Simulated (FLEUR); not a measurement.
## Collinear magnetic orders of NiS with FLEUR

Does NiS prefer parallel or opposed moments?

Calculated with FLEUR MaX-R8.1; PBE with U = 6 eV on Ni d; all-electron FLAPW, Dirac cores, scalar-relativistic bands.

Report form: the programs' logs are mostly left out.

The database entry behind the starting cell differs from later determinations by our own check (about 0.4 % short), so it need not match the best structure at ambient conditions.

## Step 1: The structure

Symmetry: P6_3/mmc, No. 194, hexagonal system. The conventional cell has a = 3.425 Å, b = 3.425 Å, c = 5.340 Å, α = 90.00°, β = 90.00°, γ = 120.00°. Nearest to Ni lie 6 S at 2.39 Å and 2 Ni at 2.67 Å. Nearest to S lie 6 Ni at 2.39 Å. Farther neighbours and most contacts between anions are not listed.

Coordinates:

```cif
data_structure
_symmetry_space_group_name_H-M 'P 1'
_symmetry_Int_Tables_number 1
_cell_length_a 3.4250
_cell_length_b 3.4250
_cell_length_c 5.3400
_cell_angle_alpha 90.000
_cell_angle_beta 90.000
_cell_angle_gamma 120.000
_cell_volume 54.25
loop_
_atom_site_label
_atom_site_type_symbol
_atom_site_fract_x
_atom_site_fract_y
_atom_site_fract_z
_atom_site_occupancy
Ni1 Ni 0.00000 0.00000 0.00000 1
Ni2 Ni 0.00000 0.00000 0.50000 1
S3 S 0.33333 0.66667 0.25000 1
S4 S 0.66667 0.33333 0.75000 1
```

## Step 2: Run 1 (ferro ++)

The parallel start is the test of whether parallel moments hold. A Hubbard U acts on the open shell, since semilocal functionals spread its electrons too much.

inpgen writes inp.xml from crystal.txt; cutoffs, mixing, functional, smearing and local orbitals are then set in the file. The k list default-1 (kpts.xml, not shown) is a Γ-centred 8×8×4 mesh; where the ranks do not divide the number of points, some are split in two of half the weight.

inp.xml

```
<?xml version="1.0" encoding="UTF-8" standalone="no"?>
<fleurInput fleurInputVersion="0.39">
   <comment>
      NiS
   </comment>
   <calculationSetup>
      <cutoffs Kmax="4.31" Gmax="12.9" GmaxXC="12.9" numbands="0"/>
      <scfLoop itmax="120" minDistance="0.0001" maxIterBroyd="15" imix="Anderson" alpha="0.05" precondParam="0.0" spinf="2.0" sdNocoIR="T"/>
      <coreElectrons ctail="T" frcor="F" kcrel="0" coretail_lmax="0"/>
      <xcFunctional name="pbe" relativisticCorrections="F"/>
      <magnetism jspins="2"/>
      <soc l_soc="F" theta="0.0" phi="0.0" spav="F"/>
      <expertModes spex="0" secvar="F"/>
      <geometryOptimization l_f="F" forcealpha="1.0" forcemix="BFGS" epsdisp="0.00001" epsforce="0.00001"/>
      <ldaU l_linMix="F" mixParam="0.05" spinf="1.0"/>
   </calculationSetup>
   <cell>
      <bzIntegration valenceElectrons="48.0" mode="hist" fermiSmearingEnergy="0.00183747">
         <kPointListSelection listName="default-1"/>
         <xi:include xmlns:xi="http://www.w3.org/2001/XInclude" href="kpts.xml"> </xi:include>
      </bzIntegration>
      <xi:include xmlns:xi="http://www.w3.org/2001/XInclude" href="sym.xml"> </xi:include>
      <bulkLattice scale="1.0">
         <bravaisMatrix>
            <row-1>    6.4723119767927937    -0.0000000000188973     0.0000000000000000</row-1>
            <row-2>   -3.2361559883963968     5.6051865931226841     0.0000000000000000</row-2>
            <row-3>    0.0000000000000000     0.0000000000000000    10.0911375053639993</row-3>
         </bravaisMatrix>
      </bulkLattice>
   </cell>
   <atomSpecies>
      <species name="Nickel (Ni2.000" element="Ni" atomicNumber="28">
         <mtSphere radius="2.46" gridPoints="813" logIncrement="0.015"/>
         <atomicCutoffs lmax="10" lnonsphr="8"/>
         <electronConfig flipSpins="F">
            <coreConfig>(1s1/2) (2s1/2) (2p1/2) (2p3/2)</coreConfig>
            <valenceConfig>(3s1/2) (3p1/2) (3p3/2) (4s1/2) (3d3/2) (3d5/2)</valenceConfig>
            <stateOccupation state="(3d3/2)" spinUp="2.0" spinDown="1.2"/>
            <stateOccupation state="(3d5/2)" spinUp="3.0" spinDown="1.8"/>
         </electronConfig>
         <energyParameters s="4" p="4" d="3" f="4"/>
         <ldaU l="2" U="6.0" J="0.0" l_amf="F"/>
         <lo type="SCLO" l="0" n="3" eDeriv="0"/>
         <lo type="SCLO" l="1" n="3" eDeriv="0"/>
      </species>
      <species name="Sulfur (S)" element="S" atomicNumber="16">
         <mtSphere radius="1.74" gridPoints="575" logIncrement="0.02"/>
         <atomicCutoffs lmax="6" lnonsphr="4"/>
         <electronConfig flipSpins="F">
            <coreConfig>(1s1/2) (2s1/2) (2p1/2) (2p3/2)</coreConfig>
            <valenceConfig>(3s1/2) (3p1/2) (3p3/2)</valenceConfig>
            <stateOccupation state="(3p1/2)" spinUp="0.666667" spinDown="0.666667"/>
            <stateOccupation state="(3p3/2)" spinUp="1.333333" spinDown="1.333333"/>
         </electronConfig>
         <energyParameters s="3" p="3" d="3" f="4"/>
      </species>
   </atomSpecies>
   <atomGroups>
      <atomGroup species="Nickel (Ni2.000">
         <relPos label="                   1">.0000000000 .0000000000 .0000000000</relPos>
         <relPos label="                   2">.0000000000 .0000000000 1.000/2.000</relPos>
         <force calculate="T" relaxXYZ="TTT"/>
      </atomGroup>
      <atomGroup species="Sulfur (S)">
         <relPos label="                   3">1.000/3.000 -1.000/3.000 1.000/4.000</relPos>
         <relPos label="                   4">-1.000/3.000 1.000/3.000 -1.000/4.000</relPos>
         <force calculate="T" relaxXYZ="TTT"/>
      </atomGroup>
   </atomGroups>
   <output dos="F" band="F" slice="F">
      <bandDOS minEnergy="-.5*Htr" maxEnergy="0.5*Htr" sigma="0.015" storeEVData="T"/>
      <plotting iplot="0" polar="F">
         <plot TwoD="T" vec1="  1.0  0.0  0.0" vec2="  0.0  1.0  0.0" vec3="  0.0  0.0  1.0" zero="  0.0  0.0  0.0" file="plot"/>
      </plotting>
      <moessbauerParams electricFieldGradient="F" isomerShift="F" coreHyperfine="F" valenceHyperfine="F"/>
   </output>
</fleurInput>
```

crystal.txt

```
NiS
&input film=F cartesian=F /
3.42500000002  -0.00000000001  0.00000000000
-1.71250000001  2.96613700798  0.00000000000
0.00000000000  0.00000000000  5.34000000000
1.8897261246
1.0 1.0 1.0

4
28 0.00000000000  0.00000000000  0.00000000000 : 2.000
28 0.00000000000  0.00000000000  0.50000000000 : 2.000
16 0.33333333333  0.66666666667  0.25000000000
16 0.66666666667  0.33333333333  0.75000000000

&kpt div1=8 div2=8 div3=4 gamma=T /
```

Run with:

```sh
$ OMP_NUM_THREADS=1 inpgen -f crystal.txt > inpgen.log  # inp.xml is then edited as shown
$ OMP_NUM_THREADS=1 mpirun -n 4 fleur_MPI > fleur.log
```

The job ended after 45 s (4 MPI ranks of Intel Xeon 6975P-C (Granite Rapids), shared host; peak memory 0.31 GiB; 3 min of CPU time).

Spin moment in the muffin-tin sphere by atom:

```tsv
atom	spin moment in the muffin-tin sphere (μB)
Ni1	1.61
Ni2	1.61
S3	0.22
S4	0.22
```

Read from the output:

| Item | Value |
| --- | --- |
| free energy | -104488.9417 eV |
| program's band gap on this mesh (in a metal only a level spacing) | 0.1329 eV |
| magnetization | 3.983 μB |
| final state | ferromagnetic |

After 33 cycles the largest moment stands at 1.61 μB.

## Step 3: Order 2, typed as antiferro q=(0,1/2,0) +--+

An opposed order shows whether neighbours prefer unlike signs.

This order needs a doubled cell of 8 atoms. The mesh is halved along the doubled vector, so that both cells sample the same points. The k list default-1 (kpts.xml, not shown) is a Γ-centred 8×4×4 mesh.

inp.xml, as its differences from that of step 2:

```diff
@@ -17,3 +17,3 @@
    <cell>
-      <bzIntegration valenceElectrons="48.0" mode="hist" fermiSmearingEnergy="0.00183747">
+      <bzIntegration valenceElectrons="96.0" mode="hist" fermiSmearingEnergy="0.00183747">
          <kPointListSelection listName="default-1"/>
@@ -24,4 +24,4 @@
          <bravaisMatrix>
-            <row-1>    6.4723119767927937    -0.0000000000188973     0.0000000000000000</row-1>
-            <row-2>   -3.2361559883963968     5.6051865931226841     0.0000000000000000</row-2>
+            <row-1>    6.4723119767549990     0.0000000000000000     0.0000000000000000</row-1>
+            <row-2>   -6.4723119767549990    11.2103731863209575     0.0000000000000000</row-2>
             <row-3>    0.0000000000000000     0.0000000000000000    10.0911375053639993</row-3>
@@ -39,2 +39,16 @@
             <stateOccupation state="(3d5/2)" spinUp="3.0" spinDown="1.8"/>
+         </electronConfig>
+         <energyParameters s="4" p="4" d="3" f="4"/>
+         <ldaU l="2" U="6.0" J="0.0" l_amf="F"/>
+         <lo type="SCLO" l="0" n="3" eDeriv="0"/>
+         <lo type="SCLO" l="1" n="3" eDeriv="0"/>
+      </species>
+      <species name="Nickel (Ni-2.000" element="Ni" atomicNumber="28">
+         <mtSphere radius="2.46" gridPoints="813" logIncrement="0.015"/>
+         <atomicCutoffs lmax="10" lnonsphr="8"/>
+         <electronConfig flipSpins="F">
+            <coreConfig>(1s1/2) (2s1/2) (2p1/2) (2p3/2)</coreConfig>
+            <valenceConfig>(3s1/2) (3p1/2) (3p3/2) (4s1/2) (3d3/2) (3d5/2)</valenceConfig>
+            <stateOccupation state="(3d3/2)" spinUp="1.2" spinDown="2.0"/>
+            <stateOccupation state="(3d5/2)" spinUp="1.8" spinDown="3.0"/>
          </electronConfig>
@@ -60,3 +74,8 @@
          <relPos label="                   1">.0000000000 .0000000000 .0000000000</relPos>
-         <relPos label="                   2">.0000000000 .0000000000 1.000/2.000</relPos>
+         <relPos label="                   4">.0000000000 1.000/2.000 1.000/2.000</relPos>
+         <force calculate="T" relaxXYZ="TTT"/>
+      </atomGroup>
+      <atomGroup species="Nickel (Ni-2.000">
+         <relPos label="                   2">.0000000000 1.000/2.000 .0000000000</relPos>
+         <relPos label="                   3">.0000000000 .0000000000 1.000/2.000</relPos>
          <force calculate="T" relaxXYZ="TTT"/>
@@ -64,4 +83,6 @@
       <atomGroup species="Sulfur (S)">
-         <relPos label="                   3">1.000/3.000 -1.000/3.000 1.000/4.000</relPos>
-         <relPos label="                   4">-1.000/3.000 1.000/3.000 -1.000/4.000</relPos>
+         <relPos label="                   5">1.000/3.000 1.000/3.000 1.000/4.000</relPos>
+         <relPos label="                   6">1.000/3.000 -1.000/6.000 1.000/4.000</relPos>
+         <relPos label="                   7">-1.000/3.000 1.000/6.000 -1.000/4.000</relPos>
+         <relPos label="                   8">-1.000/3.000 -1.000/3.000 -1.000/4.000</relPos>
          <force calculate="T" relaxXYZ="TTT"/>
```

crystal.txt

```
NiS
&input film=F cartesian=F /
3.42500000000  0.00000000000  0.00000000000
-3.42500000000  5.93227401600  0.00000000000
0.00000000000  0.00000000000  5.34000000000
1.8897261246
1.0 1.0 1.0

8
28 0.00000000000  0.00000000000  0.00000000000 : 2.000
28 0.00000000000  0.50000000000  0.00000000000 : -2.000
28 0.00000000000  0.00000000000  0.50000000000 : -2.000
28 0.00000000000  0.50000000000  0.50000000000 : 2.000
16 0.33333333338  0.33333333338  0.25000000000
16 0.33333333338  0.83333333338  0.25000000000
16 0.66666666662  0.16666666662  0.75000000000
16 0.66666666662  0.66666666662  0.75000000000

&kpt div1=8 div2=4 div3=4 gamma=T /
```

The job ended after 7.1 min (4 MPI ranks; peak memory 0.72 GiB).

The run was cut off at its time limit.

After 34 cycles the density distance stands at 6.3e-4 me/bohr³, still falling.

## Step 4: Order 3, typed as antiferro q=(0,0,1/2) +-+-

Reversing part of the moments tests the sign of the couplings between them.

This order needs a doubled cell of 8 atoms. The mesh is halved along the doubled vector, so that both cells sample the same points. The k list default-1 (kpts.xml, not shown) is a Γ-centred 8×8×2 mesh.

inp.xml, as its differences from that of step 3:

```diff
@@ -24,5 +24,5 @@
          <bravaisMatrix>
-            <row-1>    6.4723119767549990     0.0000000000000000     0.0000000000000000</row-1>
-            <row-2>   -6.4723119767549990    11.2103731863209575     0.0000000000000000</row-2>
-            <row-3>    0.0000000000000000     0.0000000000000000    10.0911375053639993</row-3>
+            <row-1>    6.4723119767927937    -0.0000000000188973     0.0000000000000000</row-1>
+            <row-2>   -3.2361559883963968     5.6051865931226841     0.0000000000000000</row-2>
+            <row-3>    0.0000000000000000     0.0000000000000000    20.1822750107279987</row-3>
          </bravaisMatrix>
@@ -74,3 +74,3 @@
          <relPos label="                   1">.0000000000 .0000000000 .0000000000</relPos>
-         <relPos label="                   4">.0000000000 1.000/2.000 1.000/2.000</relPos>
+         <relPos label="                   3">.0000000000 .0000000000 1.000/4.000</relPos>
          <force calculate="T" relaxXYZ="TTT"/>
@@ -78,4 +78,4 @@
       <atomGroup species="Nickel (Ni-2.000">
-         <relPos label="                   2">.0000000000 1.000/2.000 .0000000000</relPos>
-         <relPos label="                   3">.0000000000 .0000000000 1.000/2.000</relPos>
+         <relPos label="                   2">.0000000000 .0000000000 1.000/2.000</relPos>
+         <relPos label="                   4">.0000000000 .0000000000 -1.000/4.000</relPos>
          <force calculate="T" relaxXYZ="TTT"/>
@@ -83,6 +83,12 @@
       <atomGroup species="Sulfur (S)">
-         <relPos label="                   5">1.000/3.000 1.000/3.000 1.000/4.000</relPos>
-         <relPos label="                   6">1.000/3.000 -1.000/6.000 1.000/4.000</relPos>
-         <relPos label="                   7">-1.000/3.000 1.000/6.000 -1.000/4.000</relPos>
-         <relPos label="                   8">-1.000/3.000 -1.000/3.000 -1.000/4.000</relPos>
+         <relPos label="                   5">1.000/3.000 -1.000/3.000 1.000/8.000</relPos>
+         <force calculate="T" relaxXYZ="TTT"/>
+      </atomGroup>
+      <atomGroup species="Sulfur (S)">
+         <relPos label="                   6">1.000/3.000 -1.000/3.000 -3.000/8.000</relPos>
+         <force calculate="T" relaxXYZ="TTT"/>
+      </atomGroup>
+      <atomGroup species="Sulfur (S)">
+         <relPos label="                   7">-1.000/3.000 1.000/3.000 3.000/8.000</relPos>
+         <relPos label="                   8">-1.000/3.000 1.000/3.000 -1.000/8.000</relPos>
          <force calculate="T" relaxXYZ="TTT"/>
```

crystal.txt

```
NiS
&input film=F cartesian=F /
3.42500000002  -0.00000000001  0.00000000000
-1.71250000001  2.96613700798  0.00000000000
0.00000000000  0.00000000000  10.68000000000
1.8897261246
1.0 1.0 1.0

8
28 0.00000000000  0.00000000000  0.00000000000 : 2.000
28 0.00000000000  0.00000000000  0.50000000000 : -2.000
28 0.00000000000  0.00000000000  0.25000000000 : 2.000
28 0.00000000000  0.00000000000  0.75000000000 : -2.000
16 0.33333333333  0.66666666667  0.12500000000
16 0.33333333333  0.66666666667  0.62500000000
16 0.66666666667  0.33333333333  0.37500000000
16 0.66666666667  0.33333333333  0.87500000000

&kpt div1=8 div2=8 div3=2 gamma=T /
```

Wall time 4.1 min (4 MPI ranks); peak memory 0.64 GiB.

Spin moment in the muffin-tin sphere by atom:

```tsv
atom	spin moment in the muffin-tin sphere (μB)
Ni1	1.47
Ni2	-1.47
Ni3	1.47
Ni4	-1.47
S5	0.17
S6	-0.17
S7	0.00
S8	0.00
```

Numbers from this step:

```yaml
free_energy: -208978.4526 eV
program_s_band_gap_on_this_mesh_in_a_metal_only_a_level_spacing: 0.9761 eV
magnetization: 0 μB
final_state: antiferromagnetic
```

It lies 142 meV a seeded atom under the first start, and its largest moment is 1.47 μB against 1.61 μB.

## Step 5: Order 4, typed as antiferro q=(0,1/2,0) +-+-

Another pattern of signs weighs the neighbour shells otherwise.

This order needs a doubled cell of 8 atoms. The mesh is halved along the doubled vector, so that both cells sample the same points. The k list default-1 (kpts.xml, not shown) is a Γ-centred 8×4×4 mesh.

inp.xml, as its differences from that of step 4:

```diff
@@ -24,5 +24,5 @@
          <bravaisMatrix>
-            <row-1>    6.4723119767927937    -0.0000000000188973     0.0000000000000000</row-1>
-            <row-2>   -3.2361559883963968     5.6051865931226841     0.0000000000000000</row-2>
-            <row-3>    0.0000000000000000     0.0000000000000000    20.1822750107279987</row-3>
+            <row-1>    6.4723119767549990     0.0000000000000000     0.0000000000000000</row-1>
+            <row-2>   -6.4723119767549990    11.2103731863209575     0.0000000000000000</row-2>
+            <row-3>    0.0000000000000000     0.0000000000000000    10.0911375053639993</row-3>
          </bravaisMatrix>
@@ -74,3 +74,3 @@
          <relPos label="                   1">.0000000000 .0000000000 .0000000000</relPos>
-         <relPos label="                   3">.0000000000 .0000000000 1.000/4.000</relPos>
+         <relPos label="                   3">.0000000000 .0000000000 1.000/2.000</relPos>
          <force calculate="T" relaxXYZ="TTT"/>
@@ -78,4 +78,4 @@
       <atomGroup species="Nickel (Ni-2.000">
-         <relPos label="                   2">.0000000000 .0000000000 1.000/2.000</relPos>
-         <relPos label="                   4">.0000000000 .0000000000 -1.000/4.000</relPos>
+         <relPos label="                   2">.0000000000 1.000/2.000 .0000000000</relPos>
+         <relPos label="                   4">.0000000000 1.000/2.000 1.000/2.000</relPos>
          <force calculate="T" relaxXYZ="TTT"/>
@@ -83,3 +83,4 @@
       <atomGroup species="Sulfur (S)">
-         <relPos label="                   5">1.000/3.000 -1.000/3.000 1.000/8.000</relPos>
+         <relPos label="                   5">1.000/3.000 1.000/3.000 1.000/4.000</relPos>
+         <relPos label="                   8">-1.000/3.000 -1.000/3.000 -1.000/4.000</relPos>
          <force calculate="T" relaxXYZ="TTT"/>
@@ -87,8 +88,4 @@
       <atomGroup species="Sulfur (S)">
-         <relPos label="                   6">1.000/3.000 -1.000/3.000 -3.000/8.000</relPos>
-         <force calculate="T" relaxXYZ="TTT"/>
-      </atomGroup>
-      <atomGroup species="Sulfur (S)">
-         <relPos label="                   7">-1.000/3.000 1.000/3.000 3.000/8.000</relPos>
-         <relPos label="                   8">-1.000/3.000 1.000/3.000 -1.000/8.000</relPos>
+         <relPos label="                   6">1.000/3.000 -1.000/6.000 1.000/4.000</relPos>
+         <relPos label="                   7">-1.000/3.000 1.000/6.000 -1.000/4.000</relPos>
          <force calculate="T" relaxXYZ="TTT"/>
```

crystal.txt

```
NiS
&input film=F cartesian=F /
3.42500000000  0.00000000000  0.00000000000
-3.42500000000  5.93227401600  0.00000000000
0.00000000000  0.00000000000  5.34000000000
1.8897261246
1.0 1.0 1.0

8
28 0.00000000000  0.00000000000  0.00000000000 : 2.000
28 0.00000000000  0.50000000000  0.00000000000 : -2.000
28 0.00000000000  0.00000000000  0.50000000000 : 2.000
28 0.00000000000  0.50000000000  0.50000000000 : -2.000
16 0.33333333340  0.33333333340  0.25000000000
16 0.33333333335  0.83333333335  0.25000000000
16 0.66666666665  0.16666666665  0.75000000000
16 0.66666666660  0.66666666660  0.75000000000

&kpt div1=8 div2=4 div3=4 gamma=T /
```

Run time: 7.5 min. Hardware: 4 MPI ranks; peak memory 0.77 GiB.

The run was cut off at its time limit.

After 37 cycles the density distance stands at 5.5e-4 me/bohr³, still falling.

(Part 1 of 2 ends here.)

[Logs and program files are shortened in this print: banners, set-up blocks, solver, clock and traceback lines can be left out without a mark of their own.]

[Logs are printed without paths, hosts, clocks, repeated set-up lines and the standing remarks that a program may print on its own settings, such as how far it seeks lower states.]

[Hosts, paths, dates, database ids (printed as entryN), source tags and the programs' standing remarks are cut or masked in the printed files.]

[Where a cell is said to come from a database of computed structures, the database is the Materials Project.]
